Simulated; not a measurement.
## Second-order optical response of TeWSe (model structure)

How strongly does TeWSe (model structure) double the frequency of light? The structure is a model built here, which may or may not match a known phase.

Program: an electronic-structure code. Level of theory: DFT, PBE, plane-wave PAW, default files, scalar-relativistic, independent-particle optical response without local fields. Results are calculated unless marked as measured.

### 1. The starting structure

The cell holds 3 atoms: 1 W, 1 Te and 1 Se. Cell: a = 3.429 Å, b = 3.429 Å, c = 30.708 Å, α = 90.0°, β = 90.0°, γ = 120.0°. The Te of the upper face replaced by Se in a single layer of Te2W. Vacuum lies along c. The height across the vacuum is the one that the program set for its solve, not the one typed.

### 2. Relaxation

Spectra hang on bond lengths, so the cell is first brought to its minimum.

This step: DFT, PBE, plane-wave PAW, default files, scalar-relativistic, relaxation.

Input file input.yaml:

```yaml
crystal:
  lattice:
    - [3.42890191, 0.0, 0.0]
    - [-1.71445096, 2.96951616, 0.0]
    - [0.0, 0.0, 19.58657358]
  atoms:
    - { symbol: W, position: [0.66666667, 0.33333333, 0.5] }
    - { symbol: Te, position: [0.0, 0.0, 0.41182941] }
    - { symbol: Se, position: [0.0, 0.0, 0.58817059] }
  periodic: [true, true, false]
kpoints:
  mp_grid: { grid: [9, 9, 1] }
scf:
  occupations: { method: fermi_dirac, width: 0.05 }
hamiltonian:
  xc: pbe
  pseudopotentials: { kind: paw }
output:
  forces: true
  stress: true
relax:
  f_tol: 0.02
  max_steps: 50
  cell: {}
```

On the command line:

```console
$ dft run input.yaml --threads 4 --pin off --max-ram 8192MiB --backend cpu --events-out ev --progress --plain --runs-dir out
```

Numbers of over 12 decimals in the logs are rounded to 6 here.

What it wrote:

```text
[...]
cell:  # Å, volume = 314.1903 Å³
    - [3.437213, 2.8937482961989514e-9, 0]
    - [-1.718607, 2.976714, 0]
    - [0, 0, 30.707839]
  atoms:
    - { symbol: W, position: [0.666667, 0.333333, 0.321621] }
    - { symbol: Te, position: [2.0559685587593044e-17, -6.167905696957429e-17, 0.260637] }
    - { symbol: Se, position: [2.0559685587593044e-17, -6.167905696957429e-17, 0.374497] }
[key lines of the parts left out:]
SCF converged after 8 iterations
Free energy (F): -22834.706342 eV
Fermi energy:    -4.254352 eV
P = ½ c Tr σ = -0.0026 N/m
```

Wall time 12 s (4 threads of AMD EPYC 9R14 (Zen 4), shared host); peak memory 0.69 GiB.

With the open boundary the program solves in a cell lengthened to 30.7 Å along the normal; volumes below are of that cell.

The steps of the relaxation:

```tsv
step	energy less that of the first step (eV)	largest force component (eV/Å)	volume (Å³)
1	0.0000	3.3023	312.67
2	0.1132	3.4385	314.76
3	-0.1992	0.5618	315.21
4	-0.2115	0.1513	315.91
5	-0.2125	0.0513	313.74
6	-0.2126	0.0003	314.19
7*	-0.2127	0.0004	314.19
```

Relaxation steps marked * repeat the geometry before them on a plane-wave basis chosen anew for their cell, so energy and pressure can jump there. Relaxation step 2 was tried and not accepted.

Forces are held to the 6 operations that the run works with; a distortion that breaks them can't arise in this run.

```tsv
cell as run	before	after	change
a (Å)	3.429	3.437	+0.2 %
b (Å)	3.429	3.437	+0.2 %
```

The atoms that moved most (Å, along periodic axes as changes of fractional coordinates times the final cell, across vacuum about the mean position):

```tsv
atom	dx	dy	dz	length
W1	0.000	0.000	0.083	0.083
Te2	0.000	0.000	-0.063	0.063
Se3	0.000	0.000	-0.020	0.020
```

The relaxed structure:

```xyz
3
Lattice="3.4372 0.0000 0.0000 -1.7186 2.9767 0.0000 0.0000 0.0000 30.7078" Properties=species:S:1:pos:R:3
W     1.7186    0.9922    9.8763
Te    0.0000    0.0000    8.0036
Se    0.0000    0.0000   11.5000
```

The relaxation ends with a largest force component of 3.8e-4 eV/Å.

### 3. Ground state and bands

The self-consistent density comes first; it also tells whether there is a gap, which decides the occupations and the need for a Drude term.

This step: DFT, PBE, plane-wave PAW, default files, scalar-relativistic, ground state.

Input file input.yaml:

```yaml
crystal:
  lattice:
    - [3.4372130576, 2.9e-09, 0.0]
    - [-1.7186065313, 2.9767138246, 0.0]
    - [0.0, 0.0, 30.7078389945]
  atoms:
    - { symbol: W, position: [0.6666666667, 0.3333333333, 0.3216210067] }
    - { symbol: Te, position: [0.0, 0.0, 0.2606366887] }
    - { symbol: Se, position: [0.0, 0.0, 0.3744967142] }
  periodic: [true, true, false]
kpoints:
  mp_grid: { grid: [9, 9, 1] }
  band_path:
    path:
      - [0.0, 0.0, 0.0]
      - [0.5, 0.0, 0.0]
      - [0.33333333, 0.33333333, 0.0]
      - [0.0, 0.0, 0.0]
    npoints: 20
scf:
  occupations: { method: fermi_dirac, width: 0.05 }
  n_extra_bands: 7
hamiltonian:
  xc: pbe
  pseudopotentials: { kind: paw }
output:
  forces: true
  stress: true
  populations: true
  write_bands: true
```

What it wrote:

```text
[...]
Crystal: 3 atoms, lattice volume = 314.190 Å³
Basis set: ecut = 420 eV, 6091 PW (Γ), exchange–correlation on 48×48×432 points (8 copies of the dense FFT grid, shifted against one another)
Bands: 30, of which v1, the nominal top of the filled ones, is band 23 counted from 1 (22 counted from 0)
[...]
k-points: 12 of 81 (time reversal used)
[...]
SCF 1 converged in 8 iterations: F = -22834.706342 eV  dr2 = 5.76e-8
[...]
SCF converged after 8 iterations
Free energy (F): -22834.706342 eV
[...]
Fermi energy:    -4.254582 eV
[...]
```

It took 5.7 s on 4 threads; peak memory 0.82 GiB; 21 s of CPU time.

Read-outs, printed or worked out from the files:

| Item | Value |
| --- | --- |
| free energy | -22834.7063 eV |
| Fermi energy | -4.255 eV |
| gap by band count | 1.351 eV |
| electrons | 46 |
| symmetry operations | 6 |
| gap on the path | 1.351 eV |
| least direct gap on the path | 1.351 eV |

There is a gap, 1.35 eV on the path.

### 4. Spectrum

The spectrum is a sum over vertical transitions between filled and empty bands at the fixed density, so many empty bands are needed.

This step: DFT, PBE, plane-wave PAW, default files, scalar-relativistic, independent-particle optical response without local fields.

input.yaml, the sections that differ from step 3:

```yaml
kpoints:
  mp_grid: { grid: [9, 9, 1] }
scf:
  occupations: { method: fixed }
output:
  optics:
    e_range: [0, 20]
    de: 0.05
    sigma: 0.15
    nscf_kmesh: { grid: [18, 18, 1] }
    bands: { spectra_wanted_up_to: 20 }
# crystal, hamiltonian: as in step 3
```

What it wrote:

```text
[...]
Crystal: 3 atoms, lattice volume = 314.190 Å³
Basis set: ecut = 420 eV, 6091 PW (Γ)
Bands: 28, of which v1, the nominal top of the filled ones, is band 23 counted from 1 (22 counted from 0)
Symmetry: 6 space group operations
[...]
k-points: 12 of 81 (time reversal used)
[...]
SCF iter   1: F=—  HF=-22834.701092 eV  |F-HF|=—  |Δ(HF+E_count)|=         —  Δρ=2.26e-3  dr2=5.03e-2  ethr=1.77e-3  ⟨swp⟩=7.4  Hψ=1585  notcnv=0  defer=33
[...]
SCF iter  14: F=-22834.706342 eV  HF=-22834.706342 eV  |F-HF|=1.75e-10  |Δ(HF+E_count)|=  3.64e-12  Δρ=8.21e-9  dr2=1.76e-12  ethr=1.00e-12  ⟨swp⟩=2.2  Hψ=804  notcnv=0
SCF 1 converged in 14 iterations: F = -22834.706342 eV  dr2 = 1.76e-12
[...]
NSCF: frozen V_eff on 37 k-points
[...]
output.optics: what the bands over the 119 summed would add to eps1, eps2 and the energy-loss function is held between a lower and an upper bound (5 Lanczos steps). eps1, eps2 and their loss function (loss_summed_bands) are given on every row as the summed bands alone make them. Along an axis, on a row where the two bounds hold the loss function to about 1 % of the greater of itself and 0.5 % of |1/eps|, its cell (loss_completed) is given, with the completed eps1 and eps2 that it is formed of (a cell that is left empty reads nan in the table and null in the record). The two bounds hold it so along every axis on all 401 rows up to 20.000 eV. [rest of the remark cut]
SCF converged after 14 iterations
Free energy (F): -22834.706342 eV
[...]
Internal energy: -22834.706342 eV  (E = F + TS)
E sigma→0 (E₀):  -22834.706342 eV
Fermi energy:    -4.928706 eV
[...]
--- Band table (eV; the first three rows and the last of 12) ---
  k-point 0: bands = [... 19 lower, -7.1225, -5.7825, -5.7825, -5.1171, -2.1055 (-2.1055°), -2.1055 (-2.1055°), -1.3537, -1.3537, ... 1 higher]
  k-point 1: bands = [... 19 lower, -7.0318, -5.9855, -5.9788, -5.1581, -2.4961, -2.1813, -2.0741 (-2.0741°), -1.4448, ... 1 higher]
  k-point 2: bands = [... 19 lower, -7.0374, -6.4177, -6.1059, -5.5397, -3.1299, -2.4644, -2.3578, -1.1754, ... 1 higher]
  k-point 11: bands = [... 19 lower, -8.3322, -8.1271, -6.9525, -4.9287, -3.5780, -2.5060, -1.7442, -0.2872, ... 1 higher]
  ° read free of the cell's end (the report's vacuum.weakly_bound_levels)
```

It took 76 s on 4 threads; peak memory 1.8 GiB.

Numbers from this step:

```
static polarisability along x                         : 9.006 Å
onset (0.5 % absorbance, or the direct gap if higher) : 1.351 eV
strongest absorbance peak                             : 3.755 eV
peak absorbance                                       : 21.42 %
least direct gap on the mesh                          : 1.351 eV
bands summed                                          : 119
spectra valid up to                                   : 27.38 eV
program's estimate of the k-sum error in Im epsilon   : 0.06 %
electrons in the f-sum                                : 30.14
```

The absorbance of the free sheet, E ∥ x or y has structure finer than the step of the table below, so its rows give means over 0.5 eV, whole bins alone (the curve runs from 0 to 20 eV). Peaks (eV: height): 2.15: 13.9, 3.05: 20.6, 3.75: 21.4, 4.50: 19.5, 5.65: 18.7, 9.20: 14.5.

The absorbance of the free sheet, E ∥ x or y by photon energy; means over each step:

photon energy (eV), absorbance of the free sheet, E ∥ x or y (%) and a bar:
```
      0.5        0.0 
      1.0        0.1 
      1.5        3.4 #####
      2.0       10.0 ###############
      2.5       12.3 ###################
      3.0       18.5 ############################
      3.5       19.5 ##############################
      4.0       17.4 ###########################
      4.5       18.1 ############################
      5.0       16.0 #########################
      5.5       16.3 #########################
      6.0       16.4 #########################
      6.5        8.8 #############
      7.0       10.4 ################
      7.5        9.4 ##############
      8.0       10.6 ################
      8.5       12.0 ##################
      9.0       13.3 ####################
      9.5       13.2 ####################
     10.0       12.4 ###################
     10.5       11.2 #################
     11.0        9.5 ###############
     11.5        9.2 ##############
     12.0        7.9 ############
     12.5        7.1 ###########
     13.0        7.5 ############
     13.5        6.1 #########
     14.0        5.6 #########
     14.5        5.9 #########
     15.0        5.4 ########
     15.5        4.7 #######
     16.0        4.4 #######
     16.5        3.4 #####
     17.0        2.9 ####
     17.5        2.8 ####
     18.0        2.6 ####
     18.5        2.2 ###
     19.0        2.0 ###
     19.5        1.9 ###
```

### 5. Second-order susceptibility

The static χ(2) follows from first-order wave functions by the 2n+1 theorem, local fields included.

This step: DFT, PBE, plane-wave PAW, default files, scalar-relativistic, static second-order response by perturbation theory.

Changes to input.yaml since step 4:

```diff
@@ -17,8 +17,3 @@
   pseudopotentials: { kind: paw }
-output:
-  optics:
-    e_range: [0, 20]
-    de: 0.05
-    sigma: 0.15
-    nscf_kmesh: { grid: [18, 18, 1] }
-    bands: { spectra_wanted_up_to: 20 }
+dielectric:
+  raman: true
```

What it wrote:

```text
[...]
Crystal: 3 atoms, lattice volume = 314.190 Å³
Basis set: ecut = 420 eV, 6091 PW (Γ), exchange–correlation on 48×48×432 points (8 copies of the dense FFT grid, shifted against one another)
Bands: 28, of which v1, the nominal top of the filled ones, is band 23 counted from 1 (22 counted from 0)
[...]
k-points: 25 of 81 (irreducible under 2 space group operations, time reversal used)
[...]
SCF 1 converged in 11 iterations: F = -22834.706342 eV  dr2 = 1.57e-11
[...]
DFPT response loops at Γ: preconditioner auto → none (the input reference at scf.mixing.eps_inf says where Resta's filter doesn't serve); β = 0.50; Broyden in place of MSR1
[...]
Bands: 24, of which v1, the nominal top of the filled ones, is band 23 counted from 1 (22 counted from 0)
k-points: 171
[...]
SCF 1 converged in 7 iterations: F = -22834.692875 eV  dr2 = 9.80e-11
[...]
SCF converged after 11 iterations
Free energy (F): -22834.706342 eV
[...]
Fermi energy:    -4.928820 eV
[...]
ε∞ (high-frequency dielectric tensor):
[...]
α∞ (the layer's polarisability for a field applied outside it; Å, Gaussian; ε∞ is over the cell's 30.708 Å):
[...]
solved inside a basis spanned on kpoints, on 18×18×2 k-points transformed towards the longest dipole: ε∞ is read to err by 1.3e-2, Z* by 1.7e-2 e (field_mesh: kpoints solves on kpoints); Z* is corrected for what the basis lacks
[...]
```

The job ended after 15 min (4 threads; peak memory 3.4 GiB; 46 min of CPU time).

This step gave:

* largest chi(2) component at low energy: 4.062 nm pm/V

Static second-order susceptibility; symmetry ties some of these components together, cell value times cell height. Chi2, by row:

```tsv
component	χ(2) (nm·pm/V)
xxy	4.06
xxz	1.74
yyy	-4.06
yyz	1.74
zzz	0.11
```

### 6. Results

```
gap on the path                                                      : 1.35 eV
least direct gap on the path                                         : 1.35 eV
static polarisability along x                                        : 9.01 Å
onset (0.5 % absorbance, or the direct gap if higher)                : 1.35 eV
strongest absorbance peak                                            : 3.76 eV
peak absorbance                                                      : 21.4 %
largest chi(2) component at low energy (second-order susceptibility) : 4.06 nm pm/V
```

The largest component at low energy is 4.06 nm pm/V. In the base spectrum excitons and phonon-assisted transitions are missing, and so are local fields; PBE gaps are as a rule too small, which pulls the onset down and the polarisability up. In the base run ε includes the program's bounded estimate of what the bands above those summed add. Spin-orbit coupling is left out although heavy atoms are present. In the base run the cell is 30.7 Å high, and the in-plane polarisability is (ε − 1) times that height over 4π; a run in another cell uses its own height.

[Logs are printed without paths, hosts, clocks, repeated set-up lines and the standing remarks that a program may print on its own settings, such as how far it seeks lower states.]

[Hosts, paths, dates, database ids (printed as entryN), source tags and the programs' standing remarks are cut or masked in the printed files.]
